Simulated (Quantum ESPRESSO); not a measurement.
# Magnetic state of MnAs from several starts

Does MnAs prefer parallel or opposed moments, or none?

Main program and level: Quantum ESPRESSO 7.5; PBE; plane waves with GBRV 1.5 PBE potentials, no spin-orbit coupling.

Report form: the programs' logs are mostly left out.

The database entry behind the starting cell differs from later determinations by our own check (0.1 to 0.3 % short, probably kX units), so it need not match the best structure at ambient conditions.

## (1) Starting point

The structure is hexagonal, space group P6_3/mmc (No. 194). Conventional cell: a = 3.710 Å, b = 3.710 Å, c = 5.691 Å, α = 90.00°, β = 90.00°, γ = 120.00°. Nearest to Mn lie 6 As at 2.57 Å and 2 Mn at 2.85 Å. Nearest to As lie 6 Mn at 2.57 Å. Farther neighbours are not listed.

The cell comes from the Crystallography Open Database.

## (2) Run 1, typed as ferro ++

The signs are those of the starting moments on the seeded atoms, the atoms that are given a moment.

pw.in reads:

```
&CONTROL
  calculation = 'scf'
  prefix = 'pwscf'
  outdir = './tmp'
  pseudo_dir = './pseudo'
  disk_io = 'nowf'
/
&SYSTEM
  ibrav = 0
  celldm(1) = 8
  nat = 4
  ntyp = 2
  ecutwfc = 40
  ecutrho = 280
  nbnd = 32
  occupations = 'smearing'
  smearing = 'fd'
  degauss = 0.00367493
  nspin = 2
  starting_magnetization(1) = 0.2333
  starting_magnetization(2) = 0
/
&ELECTRONS
  conv_thr = 8d-09
  electron_maxstep = 150
  mixing_beta = 0.3
/
ATOMIC_SPECIES
Mn     54.9380 mn_pbe_v1.5.uspp.F.UPF
As     74.9216 as_pbe_v1.uspp.F.UPF
CELL_PARAMETERS alat
   0.8763604902952    0.0000000000000    0.0000000000000
  -0.4381802451476    0.7589504474591    0.0000000000000
   0.0000000000000    0.0000000000000    1.3443039219057
ATOMIC_POSITIONS crystal
Mn      0.0000000000    0.0000000000    0.0000000000
Mn      0.0000000000    0.0000000000    0.5000000000
As      0.3333333333    0.6666666667    0.2500000000
As      0.6666666667    0.3333333333    0.7500000000
K_POINTS automatic
10 10 6 0 0 0
```

Started as:

```
$ OMP_NUM_THREADS=1 mpirun -n 4 pw.x -nk 4 -in pw.in > pw.out
```

The job ended after 36 s (4 MPI ranks of Intel Xeon Platinum 8259CL at 2.50GHz (Skylake/Cascade Lake), shared host; peak memory 0.51 GiB; 2.4 min of CPU time).

Spin moment in the atom's sphere by atom:

| atom | spin moment in the atom's sphere (μB) |
| --- | --- |
| Mn1 | 3.18 |
| Mn2 | 3.18 |
| As3 | -0.13 |
| As4 | -0.13 |

Read from the output:

```yaml
smearing_term_ts: 0.02363 eV
magnetization: 6.329 μB
absolute_magnetization: 7.103 μB
final_state: ferromagnetic
```

Spin density in the ac plane at fractional y = 0.000, with atoms of Mn within 0.2 Å of it.

Ten even steps from '0' (0.0 e/Å³) to '9' (4.9 e/Å³), each cell a mean:
```
85100000000026
32000000000012
00000000000000
00000000000000
00000000000000
00000000000000
00000000000000
10000000000000
42100000000013
96200000000037
97200000000038
63100000000014
11000000000001
00000000000000
00000000000000
00000000000000
00000000000000
00000000000000
21000000000001
74100000000025
97200000000038
```
Columns run along a (3.7 Å), rows up along c (5.7 Å). Atoms in or near the plane, at fractional coordinates: Mn at (0.00, 0.00), Mn at (0.00, 0.50).

Valence density in the ac plane at fractional y = 0.000, with atoms of Mn within 0.2 Å of it. It is the smooth field of the valence electrons, not physical close to the nuclei.

Values in e/Å³, 21 rows by 14 columns, each cell a mean:
```
17 13  4  1  0  0  0  0  0  0  0  1  6 15
 9  5  1  0  0  0  0  0  0  0  0  1  2  6
 1  1  0  0  0  0  0  0  0  0  0  0  1  1
 0  0  0  0  0  0  0  0  0  0  0  0  0  0
 0  0  0  0  0  0  0  0  0  0  0  0  0  0
 0  0  0  0  0  0  0  0  0  0  0  0  0  0
 0  0  0  0  0  0  0  0  0  0  0  0  0  0
 2  1  1  0  0  0  0  0  0  0  0  0  1  2
11  6  2  0  0  0  0  0  0  0  0  1  3  8
16 15  4  1  0  0  0  0  0  0  0  1  7 16
13 16  5  1  0  0  0  0  0  0  0  1  8 17
14  9  3  1  0  0  0  0  0  0  0  1  4 11
 3  2  1  0  0  0  0  0  0  0  0  0  1  2
 1  1  0  0  0  0  0  0  0  0  0  0  0  1
 0  0  0  0  0  0  0  0  0  0  0  0  0  0
 0  0  0  0  0  0  0  0  0  0  0  0  0  0
 0  0  0  0  0  0  0  0  0  0  0  0  0  0
 1  1  0  0  0  0  0  0  0  0  0  0  0  1
 5  3  1  0  0  0  0  0  0  0  0  0  1  4
16 11  3  1  0  0  0  0  0  0  0  1  5 13
11 16  5  1  0  0  0  0  0  0  0  1  9 17
```
Columns run along a (3.7 Å), rows up along c (5.7 Å). Atoms in or near the plane, at fractional coordinates: Mn at (0.00, 0.00), Mn at (0.00, 0.50).

## (3) Run 2 (antiferro +−)

Changes to pw.in since step 2:

```diff
@@ -11,6 +11,6 @@
   nat = 4
-  ntyp = 2
+  ntyp = 3
   ecutwfc = 40
   ecutrho = 280
-  nbnd = 32
+  nbnd = 28
   occupations = 'smearing'
@@ -20,3 +20,4 @@
   starting_magnetization(1) = 0.2333
-  starting_magnetization(2) = 0
+  starting_magnetization(2) = -0.2333
+  starting_magnetization(3) = 0
 /
@@ -28,3 +29,4 @@
 ATOMIC_SPECIES
-Mn     54.9380 mn_pbe_v1.5.uspp.F.UPF
+Mn1    54.9380 mn_pbe_v1.5.uspp.F.UPF
+Mn2    54.9380 mn_pbe_v1.5.uspp.F.UPF
 As     74.9216 as_pbe_v1.uspp.F.UPF
@@ -35,4 +37,4 @@
 ATOMIC_POSITIONS crystal
-Mn      0.0000000000    0.0000000000    0.0000000000
-Mn      0.0000000000    0.0000000000    0.5000000000
+Mn1     0.0000000000    0.0000000000    0.0000000000
+Mn2     0.0000000000    0.0000000000    0.5000000000
 As      0.3333333333    0.6666666667    0.2500000000
```

It took 45 s on 4 MPI ranks; peak memory 0.54 GiB.

Spin moment in the atom's sphere by atom:

| atom | spin moment in the atom's sphere (μB) |
| --- | --- |
| Mn1 | 3.03 |
| Mn2 | -3.03 |
| As3 | 0.00 |
| As4 | 0.00 |

This step gave:

* smearing term TS: 0.03155 eV
* magnetization: 0 μB
* absolute magnetization: 6.624 μB
* final state: antiferromagnetic

Spin density in the ac plane at fractional y = 0.000, with atoms of Mn within 0.2 Å of it.

Values in e/Å³, 21 rows by 14 columns, each cell a mean:
```
 4.0  2.5  0.8  0.2  0.1  0.0  0.0  0.0  0.0  0.0  0.1  0.3  1.2  3.0
 1.8  1.0  0.4  0.1  0.0  0.0  0.0  0.0  0.0  0.0  0.1  0.2  0.5  1.2
 0.4  0.3  0.1  0.1  0.0  0.0  0.0  0.0  0.0  0.0  0.0  0.1  0.2  0.3
 0.1  0.1  0.0  0.0  0.0  0.0  0.0  0.0  0.0  0.0  0.0  0.0  0.1  0.1
 0.0  0.0  0.0  0.0  0.0  0.0  0.0  0.0  0.0  0.0  0.0  0.0  0.0  0.0
 0.0  0.0  0.0  0.0  0.0  0.0  0.0  0.0  0.0  0.0  0.0  0.0  0.0  0.0
-0.1 -0.1 -0.1  0.0  0.0  0.0  0.0  0.0  0.0  0.0  0.0  0.0 -0.1 -0.1
-0.6 -0.4 -0.2 -0.1  0.0  0.0  0.0  0.0  0.0  0.0  0.0 -0.1 -0.2 -0.4
-2.1 -1.2 -0.4 -0.1 -0.1  0.0  0.0  0.0  0.0  0.0 -0.1 -0.2 -0.6 -1.5
-4.3 -3.0 -1.0 -0.3 -0.1  0.0  0.0  0.0  0.0  0.0 -0.1 -0.4 -1.5 -3.4
-4.6 -3.3 -1.1 -0.3 -0.1  0.0  0.0  0.0  0.0  0.0 -0.1 -0.4 -1.7 -3.8
-3.0 -1.8 -0.6 -0.2 -0.1  0.0  0.0  0.0  0.0  0.0 -0.1 -0.3 -0.9 -2.1
-0.8 -0.5 -0.2 -0.1  0.0  0.0  0.0  0.0  0.0  0.0  0.0 -0.1 -0.3 -0.6
-0.2 -0.2 -0.1  0.0  0.0  0.0  0.0  0.0  0.0  0.0  0.0  0.0 -0.1 -0.2
 0.0  0.0  0.0  0.0  0.0  0.0  0.0  0.0  0.0  0.0  0.0  0.0  0.0  0.0
 0.0  0.0  0.0  0.0  0.0  0.0  0.0  0.0  0.0  0.0  0.0  0.0  0.0  0.0
 0.1  0.1  0.0  0.0  0.0  0.0  0.0  0.0  0.0  0.0  0.0  0.0  0.0  0.1
 0.3  0.2  0.1  0.0  0.0  0.0  0.0  0.0  0.0  0.0  0.0  0.1  0.1  0.2
 1.1  0.7  0.3  0.1  0.0  0.0  0.0  0.0  0.0  0.0  0.0  0.1  0.4  0.8
 3.5  2.1  0.7  0.2  0.1  0.0  0.0  0.0  0.0  0.0  0.1  0.3  1.0  2.5
 4.6  3.5  1.1  0.3  0.1  0.0  0.0  0.0  0.0  0.0  0.1  0.4  1.8  4.0
```
Columns run along a (3.7 Å), rows up along c (5.7 Å). Atoms in or near the plane, at fractional coordinates: Mn at (0.00, 0.00), Mn at (0.00, 0.50).

Valence density in the ac plane at fractional y = 0.000, with atoms of Mn within 0.2 Å of it. It is the smooth field of the valence electrons, not physical close to the nuclei.

Ten steps, logarithmic in the rise over the least value, from '_' (0 e/Å³) to '@' (17 e/Å³), each cell a mean:
```
@@@@**--..__________..==##@@
%%##==::..__________..::++##
==--::....__________....::==
............................
________..............______
________..............______
............................
++==::....__________....--==
%%##++::..__________..--**%%
@@@@##--..__________..==%%@@
@@@@##--..__________..==%%@@
@@%%++::..__________..--##@@
**++--....__________..::==++
::::......................::
..______..............______
________..............______
......__..............__....
--::....................::--
##**--::..__________..::==**
@@@@**--..__________..--##@@
@@@@##--..__________..==%%@@
```
Columns run along a (3.7 Å), rows up along c (5.7 Å). Atoms in or near the plane, at fractional coordinates: Mn at (0.00, 0.00), Mn at (0.00, 0.50).

## (4) Run 3 (antiferro q=(0,0,1/2) +−+−)

This order needs a doubled cell of 8 atoms. The wavevector q is in fractions of the reciprocal vectors of the crystal's primitive cell, as the cells of these inputs are built from it; moments change sign between cells as cos(2π q·R).

Changes to pw.in since step 3:

```diff
@@ -10,3 +10,3 @@
   celldm(1) = 8
-  nat = 4
+  nat = 8
   ntyp = 3
@@ -14,3 +14,3 @@
   ecutrho = 280
-  nbnd = 28
+  nbnd = 52
   occupations = 'smearing'
@@ -24,3 +24,3 @@
 &ELECTRONS
-  conv_thr = 8d-09
+  conv_thr = 1.6d-08
   electron_maxstep = 150
@@ -35,3 +35,3 @@
   -0.4381802451476    0.7589504474591    0.0000000000000
-   0.0000000000000    0.0000000000000    1.3443039219057
+   0.0000000000000    0.0000000000000    2.6886078438113
 ATOMIC_POSITIONS crystal
@@ -39,5 +39,9 @@
 Mn2     0.0000000000    0.0000000000    0.5000000000
-As      0.3333333333    0.6666666667    0.2500000000
-As      0.6666666667    0.3333333333    0.7500000000
+Mn1     0.0000000000    0.0000000000    0.2500000000
+Mn2     0.0000000000    0.0000000000    0.7500000000
+As      0.3333333333    0.6666666667    0.1250000000
+As      0.3333333333    0.6666666667    0.6250000000
+As      0.6666666667    0.3333333333    0.3750000000
+As      0.6666666667    0.3333333333    0.8750000000
 K_POINTS automatic
-10 10 6 0 0 0
+10 10 3 0 0 0
```

Wall time 97 s (4 MPI ranks); peak memory 0.82 GiB.

Spin moment in the atom's sphere by atom:

| atom | spin moment in the atom's sphere (μB) |
| --- | --- |
| Mn1 | 3.10 |
| Mn2 | -3.10 |
| Mn3 | 3.10 |
| Mn4 | -3.10 |
| As5 | -0.12 |
| As6 | 0.12 |
| As7 | 0.00 |
| As8 | 0.00 |

Numbers from this step:

```
smearing term TS       : 0.04073 eV
magnetization          : 0 μB
absolute magnetization : 13.72 μB
final state            : antiferromagnetic
```

## (5) Run 4, typed as antiferro q=(0,1/2,0) +−+−

The cell is doubled to 8 atoms to hold this order.

pw.in reads:

```
&CONTROL
  calculation = 'scf'
  prefix = 'pwscf'
  outdir = './tmp'
  pseudo_dir = './pseudo'
  disk_io = 'nowf'
/
&SYSTEM
  ibrav = 0
  celldm(1) = 8
  nat = 8
  ntyp = 3
  ecutwfc = 40
  ecutrho = 280
  nbnd = 52
  occupations = 'smearing'
  smearing = 'fd'
  degauss = 0.00367493
  nspin = 2
  starting_magnetization(1) = 0.2333
  starting_magnetization(2) = -0.2333
  starting_magnetization(3) = 0
/
&ELECTRONS
  conv_thr = 1.6d-08
  electron_maxstep = 150
  mixing_beta = 0.3
/
ATOMIC_SPECIES
Mn1    54.9380 mn_pbe_v1.5.uspp.F.UPF
Mn2    54.9380 mn_pbe_v1.5.uspp.F.UPF
As     74.9216 as_pbe_v1.uspp.F.UPF
CELL_PARAMETERS alat
   0.8763604902952    0.0000000000000    0.0000000000000
  -0.8763604902952    1.5179008949182    0.0000000000000
   0.0000000000000    0.0000000000000    1.3443039219057
ATOMIC_POSITIONS crystal
Mn1     0.0000000000    0.0000000000    0.0000000000
Mn2     0.0000000000    0.5000000000    0.0000000000
Mn1     0.0000000000    0.0000000000    0.5000000000
Mn2     0.0000000000    0.5000000000    0.5000000000
As      0.3333333333    0.3333333334    0.2500000000
As      0.3333333333    0.8333333333    0.2500000000
As      0.6666666667    0.1666666666    0.7500000000
As      0.6666666667    0.6666666666    0.7500000000
K_POINTS automatic
10 5 6 0 0 0
```

Wall time 3.5 min (4 MPI ranks); peak memory 0.98 GiB.

This step gave:

* smearing term TS: 0.04732 eV
* magnetization: 0 μB
* absolute magnetization: 13.27 μB
* final state: antiferromagnetic
* largest moment: 3.022 μB

## (6) Start 5: antiferro q=(0,1/2,0) +−−+

The cell is doubled to 8 atoms to hold this order.

Changes to pw.in since step 5:

```diff
@@ -39,4 +39,4 @@
 Mn2     0.0000000000    0.5000000000    0.0000000000
-Mn1     0.0000000000    0.0000000000    0.5000000000
-Mn2     0.0000000000    0.5000000000    0.5000000000
+Mn2     0.0000000000    0.0000000000    0.5000000000
+Mn1     0.0000000000    0.5000000000    0.5000000000
 As      0.3333333333    0.3333333334    0.2500000000
```

It took 3.4 min on 4 MPI ranks; peak memory 1.1 GiB.

Numbers from this step:

```
smearing term TS       : 0.04687 eV
magnetization          : 0 μB
absolute magnetization : 13.95 μB
final state            : antiferromagnetic
largest moment         : 3.154 μB
```

## (7) Run 6, typed as no spin polarisation

pw.in reads:

```
&CONTROL
  calculation = 'scf'
  prefix = 'pwscf'
  outdir = './tmp'
  pseudo_dir = './pseudo'
  disk_io = 'nowf'
/
&SYSTEM
  ibrav = 0
  celldm(1) = 8
  nat = 4
  ntyp = 2
  ecutwfc = 40
  ecutrho = 280
  nbnd = 28
  occupations = 'smearing'
  smearing = 'fd'
  degauss = 0.00367493
/
&ELECTRONS
  conv_thr = 8d-09
  electron_maxstep = 150
  mixing_beta = 0.3
/
ATOMIC_SPECIES
Mn     54.9380 mn_pbe_v1.5.uspp.F.UPF
As     74.9216 as_pbe_v1.uspp.F.UPF
CELL_PARAMETERS alat
   0.8763604902952    0.0000000000000    0.0000000000000
  -0.4381802451476    0.7589504474591    0.0000000000000
   0.0000000000000    0.0000000000000    1.3443039219057
ATOMIC_POSITIONS crystal
Mn      0.0000000000    0.0000000000    0.0000000000
Mn      0.0000000000    0.0000000000    0.5000000000
As      0.3333333333    0.6666666667    0.2500000000
As      0.6666666667    0.3333333333    0.7500000000
K_POINTS automatic
10 10 6 0 0 0
```

Run time: 20 s. Hardware: 4 MPI ranks; peak memory 0.42 GiB.

Read from the output:

```
smearing term TS : 0.09033 eV
final state      : non-magnetic (no spin polarisation)
```

## (8) Ranking

An order is kept where moments of 0.15 μB or more survive with the typed signs; meshes match where a doubled cell samples the same k points as the first cell.

Orders:

| start | final state | typed order kept | energy over the lowest (meV a seeded atom) | largest site moment (μB) | net moment (μB a cell of the first run) | mesh matched | CPU time (s) |
| --- | --- | --- | --- | --- | --- | --- | --- |
| ferro ++ | ferromagnetic | yes | 0 | 3.185 | 6.329 | yes | 144.8 |
| antiferro +- | antiferromagnetic | yes | 73.16 | 3.027 | 0 | yes | 178.6 |
| antiferro q=(0,0,1/2) +-+- | antiferromagnetic | yes | 16.02 | 3.098 | 0 | yes | 385.4 |
| antiferro q=(0,1/2,0) +-+- | antiferromagnetic | yes | 71.52 | 3.022 | 0 | yes | 845.4 |
| antiferro q=(0,1/2,0) +--+ | antiferromagnetic | yes | 94.56 | 3.154 | 0 | yes | 811.6 |
| no spin polarisation | non-magnetic | - | 818.8 | 0 | 0 | yes | 77.95 |

## (9) Outcome

```json
{
 "lowest state found": "ferromagnetic (from ferro ++)",
 "largest site moment": "3.18 μB",
 "next state with moments": "antiferromagnetic, 16.0 meV a seeded atom higher",
 "state without moments": "819 meV a seeded atom higher"
}
```

Forming the moments gains more than four times the spread of the orders, as local moments do. Only these 6 starts were compared; other wavevectors, canted and longer-period orders were not.

[Logs and program files are shortened in this print: banners, set-up blocks, solver, clock and traceback lines can be left out without a mark of their own.]

[Logs are printed without paths, hosts, clocks, repeated set-up lines and the standing remarks that a program may print on its own settings, such as how far it seeks lower states.]

[Hosts, paths, dates, database ids (printed as entryN), source tags and the programs' standing remarks are cut or masked in the printed files.]

[Where a cell is said to come from a database of computed structures, the database is the Materials Project.]
